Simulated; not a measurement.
Records of electronic-structure calculations.

How settings change the result for Pmn2_1 (COD entry) Cu3AsS4, displaced supercell (64 atoms). The cell holds 64 atoms: 24 Cu, 8 As and 32 S. Cell: a = 7.430 Å, b = 12.920 Å, c = 12.360 Å, α = 90.0°, β = 90.0°, γ = 90.0°. It derives from Cu3AsS4 (Pmn2_1, COD entry), repeated 1×2×2. Pmn2_1 (COD entry) Cu3AsS4 (cell 7.43, 6.46, 6.18, 90, 90, 90), 1 x 2 x 2 conventional cells; every coordinate displaced by a Gaussian of 0.05 A. The calculation used Kohn-Sham DFT, PBE, PAW (set soft_2), plane waves (and 4 further levels or steps), with cutoff 420 eV, 2×1×1 k-mesh, Gaussian occupations, smearing width 0.05 eV, threads 4, repeats 1×1×1 in one of its runs. The free energy per atom is -3542.6309 eV/atom and the density is 4.409 g/cm³. The pressure is 2.281 GPa, the r.m.s. force component is 0.7521 eV/Å and the wall time of the 6 DFT runs is 7.2 min. It took 6 runs, 7.2 min in all on 4 threads of Intel Xeon 6975P-C (Granite Rapids), shared host (the runs of this entry). Tightening the reference moves its forces by 0.055 % with a cutoff of 500 eV, within the tolerance. No finished run tests a denser k-mesh on its own, so convergence there is open, and in a cell without a clear gap sampling can be the largest error. Of the other numerical variants, support functions high (0.066 %) stays within 1 % of the reference. Among the changes of functional, dispersion, potentials or spin set against this reference that can be judged, functional PBEsol moves the forces most, by 35 meV/Å r.m.s. (4.6 %). Left aside here: accuracy = "medium", hamiltonian.hubbard.double_counting = "fll", hamiltonian.hubbard.sites = [{"species": "Cu", "l": "d", "u_eff": 1.0}] and scf.occupations.width = 0.01 (60 meV/Å). The database entry behind the starting cell is an old determination (1934). At 64 atoms the run with support functions high takes roughly 11 times the time of plane waves (whose run also made extra analyses, so the like-for-like ratio is larger), in 20 SCF cycles against 10. The main run has no spin polarisation, so moments on Cu can't form in it, and no Hubbard term.

[Hosts, paths, dates, database ids (printed as entryN), source tags and the programs' standing remarks are cut or masked in the printed files.]
